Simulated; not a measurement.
Entries from a set of simulations; values are calculated unless marked as measured.

**Optical response of CaP2 (model structure)**

It takes space group I4/mmm (No. 139, tetragonal). Conventional cell: a = 4.069 Å, b = 4.069 Å, c = 7.957 Å, α = 90.00°, β = 90.00°, γ = 90.00°. Nearest to Ca lie 10 P at 2.94 to 3.06 Å. Nearest to P lie 1 P at 2.08 Å and 5 Ca at 2.94 to 3.06 Å. Farther neighbours are not listed.

```xyz
3
Lattice="-2.0344 2.0344 3.9786 2.0344 -2.0344 3.9786 2.0344 2.0344 -3.9786" Properties=species:S:1:pos:R:3 pbc="T T T"
Ca    0.0000    0.0000    0.0000
P     0.0000    0.0000    5.0188
P     0.0000    0.0000    2.9383
```

```yaml
method: DFT, PBE, plane-wave PAW, default files, scalar-relativistic, independent-particle optical response without local fields (and 2 further levels or steps)
program: unnamed code
settings_of_one_run: response mesh 14×14×14, line width 0.1 eV, carrier damping 0.1 eV, cutoff 420 eV, Fermi-Dirac occupations, smearing width 0.1 eV, geometry relaxed
cost: 3 runs, 2.2 min in all on 2 threads of Arm Neoverse V2, shared host (the runs of this entry)
notes: The structure was built from a prototype and need not be the compound’s stable phase. The program’s warnings: optics on partly filled bands. The Fermi-Dirac width of 0.1 eV acts as an electron temperature of 1200 K in the carriers’ term. In the base run ε includes the program’s bounded estimate of what the bands above those summed add. Along x the bare Drude plasma energy is 4.2 eV; Re ε first rises through zero at 1.86 eV, far lower, because interband transitions screen the carriers. Im ε is 2.2 there, so the loss peak at that energy is weak.
gap_on_the_path: 0 eV
main_peak_of_the_optical_conductivity_above_1_ev_first_axis: 6.45 eV
drude_plasma_energy_first_axis: 4.18 eV
centre_of_weight_of_the_strongest_loss_peak_in_the_window_first_axis: 15.9 eV
```

At this level (PBE, independent particles) CaP2 is a metal with a Drude plasma energy of 4.2 eV along x, 4.2 eV along y and 7.2 eV along z; it reflects 16 % at 550 nm for E ∥ x. The cell shrank by 3.0 % in volume.

[Logs are printed without paths, hosts, clocks, repeated set-up lines and the standing remarks that a program may print on its own settings, such as how far it seeks lower states.]

[Hosts, paths, dates, database ids (printed as entryN), source tags and the programs' standing remarks are cut or masked in the printed files.]
